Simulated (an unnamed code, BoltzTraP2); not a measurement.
## Band extrema and thermoelectric coefficients of AlGaN2

Wanted: the gap, valleys, effective masses and constant-relaxation-time transport of AlGaN2.

Main program and level: unnamed code; DFT LDA, scalar-relativistic, plane waves, PAW.

## Step 1: Starting point

Symmetry: P-4m2, No. 115, tetragonal system. Conventional cell: a = 3.141 Å, b = 3.141 Å, c = 4.424 Å, α = 90.00°, β = 90.00°, γ = 90.00°. Nearest to Al lie 4 N at 1.89 Å. Nearest to Ga lie 4 N at 1.95 Å. Nearest to N lie 2 Al at 1.89 Å and 2 Ga at 1.95 Å. Farther neighbours and most contacts between anions are not listed.

## Step 2: A first look on a coarse mesh

A coarse mesh with broad smearing shows cheaply whether there is a gap and how far the cell is from rest. The later settings follow from it.

input.yaml reads:

```yaml
crystal:
  lattice:
    - [3.140877, 0.0, 0.0]
    - [0.0, 3.140877, 0.0]
    - [0.0, 0.0, 4.423838]
  atoms:
    - { symbol: Al, position: [0.5, 0.5, 0.5] }
    - { symbol: Ga, position: [0.0, 0.0, 0.0] }
    - { symbol: "N", position: [0.5, 0.0, 0.738265] }
    - { symbol: "N", position: [0.0, 0.5, 0.261735] }
kpoints:
  mp_grid: { grid: [6, 6, 4] }
hamiltonian:
  xc: lda
scf:
  occupations: { method: gaussian, width: 0.1 }
output:
  forces: true
  stress: true
  eigenvalues: true
```

On the command line:

```bash
dft run input.yaml --threads 2 --pin off --max-ram 5120MiB --backend cpu --events-out ev --progress --plain --runs-dir out
```

Numbers of over 12 decimals in the logs are rounded to 6 here.

The log of the run:

```text
Engine: dft, aarch64-unknown-linux-gnu
Pseudopotentials: kind: paw
Pseudopotential: Al, paw, valence charge 3, recommended cutoff 420 eV (normal), Al.paw
Pseudopotential: Ga, paw, valence charge 13, recommended cutoff 420 eV (normal), Ga.paw
Pseudopotential: N, paw, valence charge 5, recommended cutoff 420 eV (normal), N.paw
Functional definition: SPW92
  exchange = slater_x
  correlation = pw_c
Crystal: 4 atoms, lattice volume = 43.642 Å³
Basis set: ecut = 420 eV, 855 PW (Γ)
Bands: 17, of which v1, the nominal top of the filled ones, is band 13 counted from 1 (12 counted from 0)
Symmetry: 8 space group operations
Space group: P-4m2 (ITA 115), of the structure as read, at distance tolerance 3.5e-5 Å
k-points: 30 of 144 (time reversal used)
Non-local potential: Al, projectors of the file, l = 0: 2, l = 1: 2, l = 2: 1
Non-local potential: Ga, projectors of the file, l = 0: 2, l = 1: 2, l = 2: 3, l = 3: 1
Non-local potential: N, projectors of the file, l = 0: 2, l = 1: 2, l = 2: 1
PAW form: soft (Blöchl's): semilocal exchange-correlation on the pseudo side does not see the compensation charge
PAW frozen core: Al, regenerated for the run's functional, and the local potential with it (the file was generated under x = pbe(κ = 0.804, μ = 0.219515), c = pbe(β = 0.066725))
PAW frozen core: Ga, regenerated for the run's functional, and the local potential with it (the file was generated under x = pbe(κ = 0.804, μ = 0.219515), c = pbe(β = 0.066725))
PAW frozen core: N, regenerated for the run's functional, and the local potential with it (the file was generated under x = pbe(κ = 0.804, μ = 0.219515), c = pbe(β = 0.066725))
PAW one-centre angular grid: Al, 110 points (default); XC on 64 Gauss nodes
PAW one-centre angular grid: Ga, 590 points (default); XC on 64 Gauss nodes
PAW one-centre angular grid: N, 110 points (default); XC on 64 Gauss nodes
Initial density: superposition of atomic densities (neutral atoms: chi_scale 0, normalization atom), corrected by the library's trained network
Initial wavefunctions: pseudopotential atomic-orbital guess
Functional: x = slater, c = lda
SCF iter   1: F=—  HF=-4971.887826 eV  |F-HF|=—  |Δ(HF+E_count)|=         —  Δρ=1.13e-2  dr2=5.64e-2  ethr=1.77e-3  ⟨swp⟩=5.2  Hψ=2443  notcnv=0
preconditioner: auto → none  [insulator: Δε(μ)=2.767 eV  Ē_g=15.529 eV  σ=0.100 eV  W_gap=1.00  n_scr=14 (ndim 8)  ℏωp=28.7 eV  f_vac=0.000  D(μ)=0.00/eV (n_scr^D=0)  ε∞_Penn≈4.4]
SCF iter   2: F=—  HF=-4971.871927 eV  |F-HF|=—  |Δ(HF+E_count)|=   1.59e-2  Δρ=2.95e-3  dr2=2.47e-3  ethr=2.17e-4  ⟨swp⟩=1.9  Hψ=934  notcnv=0
SCF iter   3: F=—  HF=-4971.871103 eV  |F-HF|=—  |Δ(HF+E_count)|=   8.24e-4  Δρ=1.12e-3  dr2=1.87e-4  ethr=9.50e-6  ⟨swp⟩=2.5  Hψ=757  notcnv=0
SCF iter   4: F=—  HF=-4971.871049 eV  |F-HF|=—  |Δ(HF+E_count)|=   5.48e-5  Δρ=2.05e-4  dr2=1.85e-5  ethr=7.18e-7  ⟨swp⟩=2.6  Hψ=865  notcnv=0
SCF iter   5: F=—  HF=-4971.871029 eV  |F-HF|=—  |Δ(HF+E_count)|=   2.00e-5  Δρ=3.39e-5  dr2=2.95e-7  ethr=7.10e-8  ⟨swp⟩=2.0  Hψ=892  notcnv=0
SCF iter   6: F=-4971.871029 eV  HF=-4971.871029 eV  |F-HF|=1.06e-8  |Δ(HF+E_count)|=   3.54e-8  Δρ=4.77e-6  dr2=1.45e-8  ethr=3.85e-10  ⟨swp⟩=5.0  Hψ=2326  notcnv=0
SCF 1 converged in 6 iterations: F = -4971.871029 eV  dr2 = 1.45e-8
  greatest PAW one-centre occupation: 0.996 electrons in one spin orbital (limit 2), on the Ga atom at site 1 (counted from 0), in its partial waves of l = 2
SCF converged after 6 iterations
Free energy (F): -4971.871029 eV
Harris-Foulkes:  -4971.871029 eV  (|F-HF|=1.06e-8)
Internal energy: -4971.871029 eV  (E = F + TS)
E sigma→0 (E₀):  -4971.871029 eV
Fermi energy:    9.511578 eV
--- Per-component energies (eV) ---
  E_band       = -7.587251
  E_kinetic    = 405.323396
  E_local      = -2469.839197  (includes V_loc(G=0)·N_el)
  E_nonlocal   = 535.033220
  E_hartree    = 1114.513482
  E_xc         = -228.213939
  E_vxc        = -241.512680  (∫ρ·V_xc dr)
  E_paw        = -2597.022917  (= ΣΔE_a)
  E_vpaw       = -465.622108  (= ΣTr[D̂ρ^β])
  E_aug_tail   = 0.000103  (compensation charges beyond the density's cutoff)
  E_ewald      = -1733.609462
  E_core_change = 1.944285  (= ΣΔE_core)
  E_smearing   = -0.000000  (= −TS)
  E_closure    = 0.000000  (closes the sum)
  Σ components = -4971.871029   (vs F -4971.871029, Δ=0.00e0)
--- Forces (eV/Å), atoms counted from 1 ---
  atom   1  Al    -0.00000000     0.00000000     0.00000000
  atom   2  Ga    -0.00000000     0.00000000     0.00000000
  atom   3  N      0.00000000     0.00000000     0.19552304
  atom   4  N      0.00000000     0.00000000    -0.19552304
  max |Σ_I F_I| component: 5.55e-17 eV/Å
--- Stress (GPa, compression-positive) ---
       -4.897850       0.000000      -0.000000
        0.000000      -4.897850       0.000000
       -0.000000       0.000000      -5.143325
  P = ⅓ Tr σ = -4.9797 GPa (-49.797 kbar)
--- Band table (eV; the first three rows and the last of 30) ---
  k-point 0: bands = [... 9 lower, 5.7428, 7.8419, 8.0825, 8.0825, 10.9382, 11.5974, 15.5329, 19.1591]
  k-point 1: bands = [... 9 lower, 6.0119, 6.7657, 7.6959, 7.6959, 11.9488, 12.4946, 15.8326, 18.1027]
  k-point 2: bands = [... 9 lower, 6.5211, 6.5211, 7.0746, 7.0746, 13.2751, 13.4210, 15.8602, 17.1576]
  k-point 29: bands = [... 9 lower, 4.0803, 4.8222, 4.8376, 4.8376, 14.1935, 14.1935, 16.7298, 18.7828]
```

Elapsed: 0.99 s, on 2 threads of Arm Neoverse V2, shared host; peak memory 0.3 GiB; 1.8 s of CPU time.

A gap read on the k-mesh alone can miss the band edges.

Numbers from this step:

```yaml
free_energy: -4971.8710 eV
pressure: -4.980 GPa
energy_per_atom: -1242.9678 eV
volume_per_atom: 10.91 Å³
vbm_k: 0, 0, 0
cbm_k: 0, 0, 0
gap_on_the_ground_state_mesh: 2.856 eV
direct_gap_on_the_ground_state_mesh: 2.856 eV
```

Force by atom:

| atom | x (eV/Å) | y (eV/Å) | z (eV/Å) | size |
| --- | --- | --- | --- | --- |
| Al1 | 0.000 | 0.000 | 0.000 | 0.000 |
| Ga2 | 0.000 | 0.000 | 0.000 | 0.000 |
| N3 | 0.000 | 0.000 | 0.196 | 0.196 |
| N4 | 0.000 | 0.000 | -0.196 | 0.196 |

The cell starts stretched (-5.0 GPa), and the mesh shows a gap of 2.86 eV.

## Step 3: Relaxing the structure

Band edges move by tens of meV for each per cent of volume, so cell and ions are relaxed before anything is read from the bands.

input.yaml, the sections that differ from step 2:

```yaml
kpoints:
  mp_grid: { grid: [8, 8, 6] }
scf:
  occupations: { method: gaussian, width: 0.02 }
relax:
  adjacent_minimum: "off"
  f_tol: 0.005
  max_steps: 80
  cell: { stress_tol: 0.05 }
# crystal, hamiltonian, output: as in step 2
```

The log of the run:

```text
[...]
Crystal: 4 atoms, lattice volume = 43.642 Å³
Basis set: ecut = 420 eV, 855 PW (Γ)
Bands: 17, of which v1, the nominal top of the filled ones, is band 13 counted from 1 (12 counted from 0)
Symmetry: 8 space group operations
[...]
k-points: 60 of 384 (time reversal used)
[...]
SCF iter   1: F=—  HF=-4971.889880 eV  |F-HF|=—  |Δ(HF+E_count)|=         —  Δρ=1.14e-2  dr2=5.72e-2  ethr=1.77e-3  ⟨swp⟩=5.9  Hψ=5237  notcnv=0
[...]
SCF iter   6: F=-4971.872857 eV  HF=-4971.872857 eV  |F-HF|=1.11e-8  |Δ(HF+E_count)|=   3.12e-8  Δρ=4.79e-6  dr2=1.51e-8  ethr=3.85e-10  ⟨swp⟩=5.0  Hψ=4574  notcnv=0
SCF 1 converged in 6 iterations: F = -4971.872857 eV  dr2 = 1.51e-8
[...]
relax step   1: F+E_penalty+E_count = -4971.87285672 eV  Δ(F+E_penalty+E_count) = +0.000e0 eV  max|allowed force component| = 1.966e-1 eV/Å  Δτ_max = 0.0000 Å  P = -4.971 GPa  Ω = 43.642 Å³  (6 SCF iters, dr2 threshold 1.00e-7 eV, accepted)
Crystal: 4 atoms, lattice volume = 43.026 Å³
[...]
iter 1 solved again at ethr=1.89e-5 eV; its pass at ethr=3.10e-3 eV (dr2=4.91e-3 eV) is discarded
[...]
SCF iter   6: F=-4971.890566 eV  HF=-4971.890566 eV  |F-HF|=4.46e-10  |Δ(HF+E_count)|=   3.41e-9  Δρ=2.95e-6  dr2=1.85e-9  ethr=9.81e-11  ⟨swp⟩=1.4  Hψ=3470  notcnv=0
SCF 2 converged in 6 iterations: F = -4971.890566 eV  dr2 = 1.85e-9
relax step   2: F+E_penalty+E_count = -4971.89056568 eV  Δ(F+E_penalty+E_count) = -1.771e-2 eV  max|allowed force component| = 7.148e-2 eV/Å  Δτ_max = 0.0051 Å  P = -2.174 GPa  Ω = 43.026 Å³  energy of the carried Pulay correction = +2.521e-3 eV  (6 SCF iters, dr2 threshold 4.00e-7 eV, accepted)
Crystal: 4 atoms, lattice volume = 42.562 Å³
Basis set: ecut = 420 eV, 847 PW (Γ)
[...]
SCF iter   6: F=-4971.895755 eV  HF=-4971.895755 eV  |F-HF|=3.02e-10  |Δ(HF+E_count)|=   2.17e-9  Δρ=2.21e-6  dr2=1.05e-9  ethr=5.92e-11  ⟨swp⟩=1.6  Hψ=3333  notcnv=0
SCF 3 converged in 6 iterations: F = -4971.895755 eV  dr2 = 1.05e-9
relax step   3: F+E_penalty+E_count = -4971.89575453 eV  Δ(F+E_penalty+E_count) = -5.189e-3 eV  max|allowed force component| = 7.437e-3 eV/Å  Δτ_max = 0.0031 Å  P = +0.078 GPa  Ω = 42.562 Å³  energy of the carried Pulay correction = +4.445e-3 eV  (6 SCF iters, dr2 threshold 4.00e-7 eV, accepted)
[...]
relax step   4: F+E_penalty+E_count = -4971.89569359 eV  Δ(F+E_penalty+E_count) = +6.094e-5 eV  max|allowed force component| = 4.848e-4 eV/Å  Δτ_max = 0.0003 Å  P = -0.003 GPa  Ω = 42.578 Å³  energy of the carried Pulay correction = +4.378e-3 eV  (6 SCF iters, dr2 threshold 2.41e-8 eV, accepted)
[...]
relax step   5: F+E_penalty+E_count = -4971.89178237 eV  Δ(F+E_penalty+E_count) = +3.911e-3 eV  max|allowed force component| = 1.070e-3 eV/Å  Δτ_max = 0.0000 Å  P = -0.141 GPa  Ω = 42.578 Å³  stress off target by 1.47e-1 GPa  SCF on the basis re-selected at this cell (its energy is not comparable with the rows above)  (6 SCF iters)
[...]
relax step   6: F+E_penalty+E_count = -4971.89191156 eV  Δ(F+E_penalty+E_count) = -1.292e-4 eV  max|allowed force component| = 5.535e-4 eV/Å  Δτ_max = 0.0000 Å  P = -0.004 GPa  Ω = 42.550 Å³  energy of the carried Pulay correction = +1.164e-4 eV  (6 SCF iters, dr2 threshold 5.37e-8 eV, accepted)
[...]
SCF iter   7: F=-4971.891800 eV  HF=-4971.891800 eV  |F-HF|=1.82e-12  |Δ(HF+E_count)|=  9.09e-13  Δρ=1.33e-9  dr2=4.20e-16  ethr=1.00e-12  ⟨swp⟩=1.1  Hψ=2283  notcnv=0
SCF 7 converged in 7 iterations: F = -4971.891800 eV  dr2 = 4.20e-16
relax step   7: F+E_penalty+E_count = -4971.89180028 eV  Δ(F+E_penalty+E_count) = +1.113e-4 eV  max|allowed force component| = 6.058e-4 eV/Å  Δτ_max = 0.0000 Å  P = -0.006 GPa  Ω = 42.550 Å³  stress off target by 9.35e-3 GPa  SCF on the basis re-selected at this cell (its energy is not comparable with the rows above)  (7 SCF iters)
[...]
SCF converged after 7 iterations
Free energy (F): -4971.891800 eV
[...]
Internal energy: -4971.891800 eV  (E = F + TS)
E sigma→0 (E₀):  -4971.891800 eV
Fermi energy:    9.945068 eV
[...]
--- Forces (eV/Å), atoms counted from 1 ---
  atom   1  Al     0.00000000    -0.00000000     0.00000000
  atom   2  Ga     0.00000000     0.00000000     0.00000000
  atom   3  N     -0.00000000     0.00000000    -0.00060578
  atom   4  N     -0.00000000     0.00000000     0.00060578
  max |Σ_I F_I| component: 1.80e-16 eV/Å
--- Stress (GPa, compression-positive) ---
       -0.005071       0.000000       0.000000
        0.000000      -0.005071       0.000000
        0.000000       0.000000      -0.009351
  P = ⅓ Tr σ = -0.0065 GPa (-0.065 kbar)
--- Band table (eV; the first three rows and the last of 60) ---
  k-point 0: bands = [... 9 lower, 6.0135, 8.1942, 8.4176, 8.4176, 11.4724, 11.9226, 15.9999, 19.7157]
  k-point 1: bands = [... 9 lower, 6.1392, 7.6324, 8.2320, 8.2320, 11.9296, 12.4306, 16.1529, 19.2114]
  k-point 2: bands = [... 9 lower, 6.4813, 6.5822, 7.7723, 7.7723, 12.9298, 13.4255, 16.4845, 18.0718]
  k-point 59: bands = [... 9 lower, 4.3024, 5.0705, 5.0752, 5.0752, 14.5846, 14.5846, 17.4372, 19.3172]
--- Relaxed structure (5 steps of the walk, 5 accepted, 2 SCFs on fresh bases) ---
  F+E_penalty+E_count = -4971.89180028 eV   max|allowed force component| = 6.058e-4 eV/Å   (the final SCF, on the basis selected at the relaxed cell)
  cell:  # Å, volume = 42.5500 Å³
    - [3.115286, 0, 0]
    - [0, 3.115286, 0.0]
    - [0, 0.0, 4.384330]
  atoms:
    - { symbol: Al, position: [0.5, 0.5, 0.5] }
    - { symbol: Ga, position: [0, 0, 0.0] }
    - { symbol: N, position: [0.5, 0, 0.740051] }
    - { symbol: N, position: [0, 0.5, 0.259949] }
```

Elapsed: 14 s, on 2 threads; peak memory 0.36 GiB; 27 s of CPU time.

Relaxation path:

| step | energy less that of the first step (eV) | largest force component (eV/Å) | pressure (GPa) | volume (Å³) |
| --- | --- | --- | --- | --- |
| 1 | 0.0000 | 0.1966 | -4.97 | 43.64 |
| 2 | -0.0177 | 0.0715 | -2.17 | 43.03 |
| 3 | -0.0229 | 0.0074 | 0.08 | 42.56 |
| 4 | -0.0228 | 0.0005 | 0.00 | 42.58 |
| 5* | -0.0189 | 0.0011 | -0.14 | 42.58 |
| 6 | -0.0191 | 0.0006 | 0.00 | 42.55 |
| 7* | -0.0189 | 0.0006 | -0.01 | 42.55 |

Relaxation steps marked * repeat the geometry before them on a plane-wave basis chosen anew for their cell, so energy and pressure can jump there.

Forces are held to the 8 operations that the run works with; a distortion that breaks them can't arise in this run.

| conventional cell, symmetrised | before | after | change |
| --- | --- | --- | --- |
| a (Å) | 3.141 | 3.115 | -0.8 % |
| b (Å) | 3.141 | 3.115 | -0.8 % |
| c (Å) | 4.424 | 4.384 | -0.9 % |
| volume (Å³/atom) | 10.91 | 10.64 | -2.5 % |

The relaxed structure:

```
Al Ga N
1.0
     3.11529    0.00000    0.00000
     0.00000    3.11529    0.00000
     0.00000    0.00000    4.38433
Al Ga N
1 1 2
Cartesian
  1.5576 1.5576 2.1922
  0.0000 0.0000 0.0000
  1.5576 0.0000 3.2446
  0.0000 1.5576 1.1397
```

This step gave:

```
free energy                         : -4971.8918 eV
pressure                            : -0.006498 GPa
energy per atom                     : -1242.9730 eV
volume per atom                     : 10.64 Å³
gap on the ground-state mesh        : 3.055 eV
direct gap on the ground-state mesh : 3.055 eV
```

The relaxation ends with a largest force component of 6.1e-4 eV/Å and a pressure of -0.01 GPa.

## Step 4: Tight relaxation

The runs that follow take small differences, which need a base closer to rest than an ordinary relaxation gives.

input.yaml, the sections that differ from step 3:

```yaml
crystal:
  lattice:
    - [3.1152864404, 0.0, 0.0]
    - [0.0, 3.1152864404, 0.0]
    - [0.0, 0.0, 4.3843303939]
  atoms:
    - { symbol: Al, position: [0.5, 0.5, 0.5] }
    - { symbol: Ga, position: [0.0, 0.0, 0.0] }
    - { symbol: "N", position: [0.5, 0.0, 0.740051333] }
    - { symbol: "N", position: [0.0, 0.5, 0.259948667] }
scf:
  occupations: { method: fixed }
relax:
  adjacent_minimum: "off"
  f_tol: 0.001
  max_steps: 60
  cell: { stress_tol: 0.01 }
# kpoints, hamiltonian, output: as in step 3
```

The log of the run:

```text
[...]
Crystal: 4 atoms, lattice volume = 42.550 Å³
Basis set: ecut = 420 eV, 847 PW (Γ)
Bands: 17, of which v1, the nominal top of the filled ones, is band 13 counted from 1 (12 counted from 0)
Symmetry: 8 space group operations
[...]
k-points: 60 of 384 (time reversal used)
[...]
--- Relaxed structure (1 steps of the walk, 1 accepted, 1 SCFs on fresh bases) ---
[...]
cell:  # Å, volume = 42.5500 Å³
    - [3.1152864404, 0.0, 0.0]
    - [0.0, 3.1152864404, 0.0]
    - [0.0, 0.0, 4.3843303939]
  atoms:
    - { symbol: Al, position: [0.5, 0.5, 0.5] }
    - { symbol: Ga, position: [0.0, 0.0, 0.0] }
    - { symbol: N, position: [0.5, 0.0, 0.740051333] }
    - { symbol: N, position: [0.0, 0.5, 0.259949] }
[key lines of the parts left out:]
SCF converged after 6 iterations
Free energy (F): -4971.891800 eV
Fermi energy:    8.417615 eV
P = ⅓ Tr σ = -0.0065 GPa (-0.065 kbar)
```

Wall time 4.2 s (2 threads); peak memory 0.35 GiB.

Little changed from the start: no atom moved by 0.005 Å and no cell edge by 0.1 %.

This step gave:

| Property | Result |
| --- | --- |
| pressure | -0.006500 GPa |

(Part 1 of 3 ends here.)

[Launcher and loader lines and one remark on files are left out of these logs.]

[Logs are printed without paths, hosts, clocks, repeated set-up lines and the standing remarks that a program may print on its own settings, such as how far it seeks lower states.]

[Hosts, paths, dates, database ids (printed as entryN), source tags and the programs' standing remarks are cut or masked in the printed files.]
